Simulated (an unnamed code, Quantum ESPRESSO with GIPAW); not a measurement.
# Shieldings and field gradients in ZnF2

The task is to compute the NMR parameters of ZnF2 site by site.

Program: Quantum ESPRESSO with GIPAW 8.0dev (patched build). Level of theory: DFT, PBEsol, plane-wave PAW (pslibrary 1.0.0 recipes), scalar-relativistic, GIPAW; a patched development version of the program. Results are calculated unless marked as measured.

## Step 1: Set-up

It takes space group Pbcn (No. 60, orthorhombic). The conventional cell has a = 4.681 Å, b = 5.656 Å, c = 5.143 Å, α = 90.00°, β = 90.00°, γ = 90.00°. Nearest to Zn lie 6 F at 1.99 to 2.08 Å. Nearest to F lie 3 Zn at 1.99 to 2.08 Å. Farther neighbours and most contacts between anions are not listed.

As a file:

```cif
data_structure
_symmetry_space_group_name_H-M 'P 1'
_symmetry_Int_Tables_number 1
_cell_length_a 4.6813
_cell_length_b 5.6562
_cell_length_c 5.1429
_cell_angle_alpha 90.000
_cell_angle_beta 90.000
_cell_angle_gamma 90.000
_cell_volume 136.18
loop_
_atom_site_label
_atom_site_type_symbol
_atom_site_fract_x
_atom_site_fract_y
_atom_site_fract_z
_atom_site_occupancy
Zn1 Zn 0.00000 0.16263 0.75000 1
Zn2 Zn 0.50000 0.33737 0.25000 1
Zn3 Zn 0.00000 0.83737 0.25000 1
Zn4 Zn 0.50000 0.66263 0.75000 1
F5 F 0.26852 0.38853 0.91941 1
F6 F 0.76852 0.11147 0.08059 1
F7 F 0.23148 0.11147 0.41941 1
F8 F 0.73148 0.38853 0.58059 1
F9 F 0.26852 0.61147 0.41941 1
F10 F 0.76852 0.88853 0.58059 1
F11 F 0.23148 0.88853 0.91941 1
F12 F 0.73148 0.61147 0.08059 1
```

The cell is a computed entry of the Materials Project; it need not be the form that is stable at ambient conditions.

A relaxation of the atoms beforehand (Quantum ESPRESSO with GIPAW) moved none by more than 0.003 Å.

## Step 2: Self-consistent run

The shielding is a linear response of the occupied states, which this run provides. It is converged far beyond what an energy needs, since the response uses the wavefunctions themselves. No empty states are asked for: the response is solved without them. The mesh has a spacing of 0.28 Å⁻¹ at most. The PAW files were made with ld1.x from the pslibrary 1.0.0 recipes, with GIPAW reconstruction switched on (the recipe of F slightly mended, as the packaged one fails to give a sound file).

The input, scf.in:

```
&control
  calculation = 'scf'
  prefix = 'x'
  outdir = './tmp/'
  pseudo_dir = './'
/
&system
  ibrav = 0
  nat = 12
  ntyp = 2
  ecutwfc = 55
  ecutrho = 330
  nbnd = 52
/
&electrons
  conv_thr = 1.0d-10
  mixing_beta = 0.7
  electron_maxstep = 100
/
ATOMIC_SPECIES
  Zn 65.380 Zn.pbesol-dn-kjpaw_psl.1.0.0-gipaw.UPF
  F 18.998 F.pbesol-n-kjpaw_psl.1.0.0-gipaw.UPF
CELL_PARAMETERS angstrom
  4.68134707 0.00000000 0.00000000
  0.00000000 5.65624053 0.00000000
  0.00000000 0.00000000 5.14288616
ATOMIC_POSITIONS crystal
  Zn 0.00000000 0.16262799 0.75000000
  Zn 0.50000000 0.33737201 0.25000000
  Zn 0.00000000 0.83737201 0.25000000
  Zn 0.50000000 0.66262799 0.75000000
  F 0.26851925 0.38852962 0.91941332
  F 0.76851925 0.11147038 0.08058668
  F 0.23148075 0.11147038 0.41941332
  F 0.73148075 0.38852962 0.58058668
  F 0.26851925 0.61147038 0.41941332
  F 0.76851925 0.88852962 0.58058668
  F 0.23148075 0.88852962 0.91941332
  F 0.73148075 0.61147038 0.08058668
K_POINTS automatic
  5 4 5 1 1 1
```

The run is started by

```sh
> mpirun -np 4 pw.x -nk 4 -in scf.in > scf.out
```

Log:

```text
using ibrav=0 with symmetry is DISCOURAGED, use correct ibrav instead

     bravais-lattice index     =            0
     lattice parameter (alat)  =       8.8465  a.u.
     unit-cell volume          =     918.9719 (a.u.)^3
     number of atoms/cell      =           12
     number of atomic types    =            2
     number of electrons       =       104.00
     number of Kohn-Sham states=           52
     kinetic-energy cutoff     =      55.0000  Ry
     charge density cutoff     =     330.0000  Ry
     scf convergence threshold =      1.0E-10
     mixing beta               =       0.7000
     number of iterations used =            8  plain     mixing
     Exchange-correlation= SLA-PW-PSX-PSC
                           (   1   4  10   8   0   0   0)
[...]
Zn               12.00    65.38000     Zn( 1.00)
     F                 7.00    18.99800     F ( 1.00)

      8 Sym. Ops., with inversion, found ( 6 have fractional translation)
[...]
number of k points=    18
[...]
Dense  grid:    92951 G-vectors     FFT dimensions: (  54,  64,  60)

     Smooth grid:    50567 G-vectors     FFT dimensions: (  48,  54,  48)

     Check: negative core charge=   -0.000002

     Initial potential from superposition of free atoms

     starting charge     103.9860, renormalised to     104.0000
     Starting wfcs are   68 randomized atomic wfcs

     Self-consistent Calculation

     iteration #  1     ecut=    55.00 Ry     beta= 0.70
     Davidson diagonalization with overlap
     ethr =  1.00E-02,  avg # of iterations =  2.0

     Threshold (ethr) on eigenvalues was too large:
     Diagonalizing with lowered threshold

     Davidson diagonalization with overlap
     ethr =  9.44E-04,  avg # of iterations =  1.3

     total energy              =   -1434.20976524 Ry
     estimated scf accuracy    <       0.94088059 Ry

     iteration #  2     ecut=    55.00 Ry     beta= 0.70
     Davidson diagonalization with overlap
     ethr =  9.05E-04,  avg # of iterations =  3.0

     total energy              =   -1434.48997671 Ry
     estimated scf accuracy    <       0.57612978 Ry

     iteration #  3     ecut=    55.00 Ry     beta= 0.70
[...]
total energy              =   -1434.58308099 Ry
     estimated scf accuracy    <       0.00762532 Ry

[...]
total energy              =   -1434.59166927 Ry
[...]
iteration # 13     ecut=    55.00 Ry     beta= 0.70
     Davidson diagonalization with overlap
     ethr =  5.78E-12,  avg # of iterations =  3.0

     total energy              =   -1434.59166928 Ry
     estimated scf accuracy    <          6.4E-10 Ry

     iteration # 14     ecut=    55.00 Ry     beta= 0.70
     Davidson diagonalization with overlap
     ethr =  6.18E-13,  avg # of iterations =  4.8

     End of self-consistent calculation
     [one-electron energies left out]

!    total energy              =   -1434.59166928 Ry
     total all-electron energy =    -15951.575197 Ry
     estimated scf accuracy    <          5.2E-12 Ry

     The total energy is the sum of the following terms:
     one-electron contribution =    -445.92287087 Ry
     hartree contribution      =     325.84979709 Ry
     xc contribution           =    -262.84311342 Ry
     ewald contribution        =    -593.80011209 Ry
     one-center paw contrib.   =    -457.87536999 Ry

     convergence has been achieved in  14 iterations
[...]
JOB DONE.
```

It took 67 s on 4 MPI ranks of Arm Neoverse V2, shared host; peak memory 0.87 GiB.

It converged in 14 cycles to an estimated accuracy of 5e-12 Ry, on 18 irreducible k-points.

## Step 3: Shieldings

The job finds the current that a weak uniform field induces (applied as a long wave, q_gipaw) and the field that this current makes at each nucleus. On atoms with p or d valence electrons much of the paramagnetic part arises close to the nucleus, where the PAW partial waves rebuild the true states. pawproj makes the reconstruction use the PAW data sets' own projectors.

The input, nmr.in:

```
&inputgipaw
  job = 'nmr'
  prefix = 'x'
  tmp_dir = './tmp/'
  restart_mode = 'from_scratch'
  verbosity = 'low'
  q_gipaw = 0.01
  spline_ps = .true.
  conv_threshold = 1.0d-11
  use_nmr_macroscopic_shape = .false.
  pawproj(1) = .true.
  pawproj(2) = .true.
/
```

The run is started by

```sh
> mpirun -np 4 gipaw.x -in nmr.in > nmr.out
```

Log:

```text
[banner, memory and clock lines left out]
[a note of our patched build left out]

     Parallelizing q-star over 1 images

     IMPORTANT: XC functional enforced from input :
     Exchange-correlation= PBESOL
                           (   1   4  10   8   0   0   0)
     Any further DFT definition will be discarded
     Please, verify this is what you really want

     Check: negative core charge=   -0.000002
[...]
alpha_pv=     43.1901 eV

     spline_ps is .false., expect some extrapolation errors

     q-space interpolation up to    66.00 Rydberg

     GIPAW job: nmr
     NMR macroscopic correction: no
[...]
Computing the magnetic susceptibility     isolve=0    ethr=  0.1000E-10
     Starting from scratch
     k-point #    1 of    18      pool #  1    cpu time:       1.0
[...]
End of magnetic susceptibility calculation

     f-sum rule (1st term):
           -68.1102          0.0000          0.0000
             0.0000        -68.1181          0.0000
             0.0000          0.0000        -68.1468

     f-sum rule (2nd term):
            -3.0158          0.0000          0.0000
             0.0000         -3.0077          0.0000
             0.0000          0.0000         -2.9794

     f-sum rule (should be   -71.1072):
           -71.1259          0.0000          0.0000
             0.0000        -71.1257          0.0000
             0.0000          0.0000        -71.1262

[... susceptibilities left out ...]
     Contributions to the NMR chemical shifts: -------------------------------

     Macroscopic shape contribution in ppm:                    0.00
             0.0000          0.0000          0.0000
             0.0000          0.0000          0.0000
             0.0000          0.0000          0.0000

     Core contribution in ppm:

     Atom  1  Zn  pos: (  0.000000  0.196495  0.823943)  core sigma:        2274.59
     Atom  2  Zn  pos: (  0.500000  0.407630  0.274648)  core sigma:        2274.59
     Atom  3  Zn  pos: (  0.000000  1.011755  0.274648)  core sigma:        2274.59
     Atom  4  Zn  pos: (  0.500000  0.800621  0.823943)  core sigma:        2274.59
     Atom  5  F   pos: (  0.268519  0.469441  1.010059)  core sigma:         305.83
     Atom  6  F   pos: (  0.768519  0.134684  0.088532)  core sigma:         305.83
     Atom  7  F   pos: (  0.231481  0.134684  0.460764)  core sigma:         305.83
     Atom  8  F   pos: (  0.731481  0.469441  0.637827)  core sigma:         305.83
     Atom  9  F   pos: (  0.268519  0.738809  0.460764)  core sigma:         305.83
     Atom 10  F   pos: (  0.768519  1.073566  0.637827)  core sigma:         305.83
     Atom 11  F   pos: (  0.231481  1.073566  1.010059)  core sigma:         305.83
     Atom 12  F   pos: (  0.731481  0.738809  0.088532)  core sigma:         305.83

     Bare contribution in ppm:

     Atom  1  Zn  pos: (  0.000000  0.196495  0.823943)  bare sigma:          37.54
[...]
Atom  2  Zn  pos: (  0.500000  0.407630  0.274648)  bare sigma:          37.54
[...]
Atom  3  Zn  pos: (  0.000000  1.011755  0.274648)  bare sigma:          37.54
[...]
Atom  4  Zn  pos: (  0.500000  0.800621  0.823943)  bare sigma:          37.54
[...]
Atom  5  F   pos: (  0.268519  0.469441  1.010059)  bare sigma:          95.71
[...]
Atom  6  F   pos: (  0.768519  0.134684  0.088532)  bare sigma:          95.71
[...]
Atom  7  F   pos: (  0.231481  0.134684  0.460764)  bare sigma:          95.71
[...]
Atom  8  F   pos: (  0.731481  0.469441  0.637827)  bare sigma:          95.71
[...]
Atom  9  F   pos: (  0.268519  0.738809  0.460764)  bare sigma:          95.71
[...]
Atom 10  F   pos: (  0.768519  1.073566  0.637827)  bare sigma:          95.71
[...]
Atom 11  F   pos: (  0.231481  1.073566  1.010059)  bare sigma:          95.71
[...]
Atom 12  F   pos: (  0.731481  0.738809  0.088532)  bare sigma:          95.71
[...]
Diamagnetic contribution in ppm:

     Atom  1  Zn  pos: (  0.000000  0.196495  0.823943)  dia sigma:         215.90
[...]
Atom  2  Zn  pos: (  0.500000  0.407630  0.274648)  dia sigma:         215.90
[...]
Atom  3  Zn  pos: (  0.000000  1.011755  0.274648)  dia sigma:         215.90
[...]
Atom  4  Zn  pos: (  0.500000  0.800621  0.823943)  dia sigma:         215.90
[...]
Atom  5  F   pos: (  0.268519  0.469441  1.010059)  dia sigma:          42.94
[...]
Atom  6  F   pos: (  0.768519  0.134684  0.088532)  dia sigma:          42.94
[...]
Atom  7  F   pos: (  0.231481  0.134684  0.460764)  dia sigma:          42.94
[...]
Atom  8  F   pos: (  0.731481  0.469441  0.637827)  dia sigma:          42.94
[...]
Atom  9  F   pos: (  0.268519  0.738809  0.460764)  dia sigma:          42.94
[...]
Atom 10  F   pos: (  0.768519  1.073566  0.637827)  dia sigma:          42.94
[...]
Atom 11  F   pos: (  0.231481  1.073566  1.010059)  dia sigma:          42.94
[...]
Atom 12  F   pos: (  0.731481  0.738809  0.088532)  dia sigma:          42.94
[...]
Paramagnetic contribution in ppm:

     Atom  1  Zn  pos: (  0.000000  0.196495  0.823943)  para sigma:         966.49
[...]
Atom  2  Zn  pos: (  0.500000  0.407630  0.274648)  para sigma:         966.49
[...]
Atom  3  Zn  pos: (  0.000000  1.011755  0.274648)  para sigma:         966.49
[...]
Atom  4  Zn  pos: (  0.500000  0.800621  0.823943)  para sigma:         966.49
[...]
Atom  5  F   pos: (  0.268519  0.469441  1.010059)  para sigma:         223.57
[...]
Atom  6  F   pos: (  0.768519  0.134684  0.088532)  para sigma:         223.57
[...]
Atom  7  F   pos: (  0.231481  0.134684  0.460764)  para sigma:         223.57
[...]
Atom  8  F   pos: (  0.731481  0.469441  0.637827)  para sigma:         223.57
[...]
Atom  9  F   pos: (  0.268519  0.738809  0.460764)  para sigma:         223.57
[...]
Atom 10  F   pos: (  0.768519  1.073566  0.637827)  para sigma:         223.57
[...]
Atom 11  F   pos: (  0.231481  1.073566  1.010059)  para sigma:         223.57
[...]
Atom 12  F   pos: (  0.731481  0.738809  0.088532)  para sigma:         223.57
[...]
Paramagnetic US occ-occ contribution in ppm:

     Atom  1  Zn  pos: (  0.000000  0.196495  0.823943)  para_oo sigma:          -7.64
[...]
Atom  2  Zn  pos: (  0.500000  0.407630  0.274648)  para_oo sigma:          -7.64
[...]
Atom  3  Zn  pos: (  0.000000  1.011755  0.274648)  para_oo sigma:          -7.64
[...]
Atom  4  Zn  pos: (  0.500000  0.800621  0.823943)  para_oo sigma:          -7.64
[...]
Atom  5  F   pos: (  0.268519  0.469441  1.010059)  para_oo sigma:          -2.21
[...]
Atom  6  F   pos: (  0.768519  0.134684  0.088532)  para_oo sigma:          -2.21
[...]
Atom  7  F   pos: (  0.231481  0.134684  0.460764)  para_oo sigma:          -2.21
[...]
Atom  8  F   pos: (  0.731481  0.469441  0.637827)  para_oo sigma:          -2.21
[...]
Atom  9  F   pos: (  0.268519  0.738809  0.460764)  para_oo sigma:          -2.21
[...]
Atom 10  F   pos: (  0.768519  1.073566  0.637827)  para_oo sigma:          -2.21
[...]
Atom 11  F   pos: (  0.231481  1.073566  1.010059)  para_oo sigma:          -2.21
[...]
Atom 12  F   pos: (  0.731481  0.738809  0.088532)  para_oo sigma:          -2.21
[...]
Paramagnetic US L_R Q_R contribution in ppm:

     Atom  1  Zn  pos: (  0.000000  0.196495  0.823943)  para_lq sigma:       -1685.79
[...]
Atom  2  Zn  pos: (  0.500000  0.407630  0.274648)  para_lq sigma:       -1685.79
[...]
Atom  3  Zn  pos: (  0.000000  1.011755  0.274648)  para_lq sigma:       -1685.79
[...]
Atom  4  Zn  pos: (  0.500000  0.800621  0.823943)  para_lq sigma:       -1685.79
[...]
Atom  5  F   pos: (  0.268519  0.469441  1.010059)  para_lq sigma:        -331.15
[...]
Atom  6  F   pos: (  0.768519  0.134684  0.088532)  para_lq sigma:        -331.15
[...]
Atom  7  F   pos: (  0.231481  0.134684  0.460764)  para_lq sigma:        -331.15
[...]
Atom  8  F   pos: (  0.731481  0.469441  0.637827)  para_lq sigma:        -331.15
[...]
Atom  9  F   pos: (  0.268519  0.738809  0.460764)  para_lq sigma:        -331.15
[...]
Atom 10  F   pos: (  0.768519  1.073566  0.637827)  para_lq sigma:        -331.15
[...]
Atom 11  F   pos: (  0.231481  1.073566  1.010059)  para_lq sigma:        -331.15
[...]
Atom 12  F   pos: (  0.731481  0.738809  0.088532)  para_lq sigma:        -331.15
[...]
Total NMR chemical shifts in ppm: ---------------------------------------
     (adopting the Simpson convention for anisotropy and asymmetry)-----------

     Atom  1  Zn  pos: (  0.000000  0.196495  0.823943)  Total sigma:        1801.09
          1793.5225         -0.0000         13.9577
            -0.0000       1785.9940         -0.0000
            11.1845         -0.0000       1823.7446

     Zn      1    anisotropy:     40.80    eta:    0.1097
[...]
Atom  2  Zn  pos: (  0.500000  0.407630  0.274648)  Total sigma:        1801.09
[... its tensor is left out ...]
     Atom  3  Zn  pos: (  0.000000  1.011755  0.274648)  Total sigma:        1801.09
[... its tensor is left out ...]
     Atom  4  Zn  pos: (  0.500000  0.800621  0.823943)  Total sigma:        1801.09
[... its tensor is left out ...]
     Atom  5  F   pos: (  0.268519  0.469441  1.010059)  Total sigma:         334.69
           333.9821         20.8050          8.6030
            20.2424        335.6534         -5.6734
             9.4352         -5.9330        334.4363

     F       5    anisotropy:    -37.38    eta:    0.6771
[...]
Atom  6  F   pos: (  0.768519  0.134684  0.088532)  Total sigma:         334.69
[... its tensor is left out ...]
     Atom  7  F   pos: (  0.231481  0.134684  0.460764)  Total sigma:         334.69
[... its tensor is left out ...]
     Atom  8  F   pos: (  0.731481  0.469441  0.637827)  Total sigma:         334.69
[... its tensor is left out ...]
     Atom  9  F   pos: (  0.268519  0.738809  0.460764)  Total sigma:         334.69
[... its tensor is left out ...]
     Atom 10  F   pos: (  0.768519  1.073566  0.637827)  Total sigma:         334.69
[... its tensor is left out ...]
     Atom 11  F   pos: (  0.231481  1.073566  1.010059)  Total sigma:         334.69
[... its tensor is left out ...]
     Atom 12  F   pos: (  0.731481  0.738809  0.088532)  Total sigma:         334.69
[... its tensor is left out ...]
```

Elapsed: 15 min, on 4 MPI ranks; peak memory 0.46 GiB.

The f-sum rule is met to 0.019 of 71.1 (0.03 %). Converged shieldings require that this miss be small, but a small miss does not prove them.

From the symmetric part of each tensor, with principal values σ11 ≤ σ22 ≤ σ33: σ_iso is their mean, the span is σ33 − σ11 and the skew 3(σ_iso − σ22)/span. (gipaw.x prints an anisotropy in another convention.)

```
site  atom no.  atoms in cell  σ_iso (ppm)  span (ppm)   skew
  Zn         1              4         1801          42   0.86
   F         5              8        334.7        45.8  -0.26
```

The macroscopic shape term is switched off. For a spherical sample the valence susceptibility of this run would add about 9 ppm to every site, a rough estimate, since the susceptibility converges slowly and lacks part of the PAW terms. Differences within the crystal don't depend on it, but shieldings of different compounds can't be compared to better than a few ppm without it.

In this run the largest span is that of F (site symmetry 1), with principal values 309.8, 338.7 and 355.6 ppm.

How the isotropic values are made up (ppm). The core part is that of the free atom's core; bare is the current of the smooth valence states; the last two are what the PAW spheres add to the diamagnetic and the paramagnetic current:

```
site    core  bare  reconstruction, dia  reconstruction, para
  Zn  2274.6  37.5                215.9                -726.9
   F   305.8  95.7                 42.9                -109.8
```

(Continued in part 2 of 2.)

[Banner, clock, file and message-heading lines were taken out of the pw.x and gipaw.x logs.]

[Logs are printed without paths, hosts, clocks, repeated set-up lines and the standing remarks that a program may print on its own settings, such as how far it seeks lower states.]

[Hosts, paths, dates, database ids (printed as entryN), source tags and the programs' standing remarks are cut or masked in the printed files.]

[Where no reference line passes its bar on scatter, no shift is given, so a measured shift of this compound may stand uncompared.]
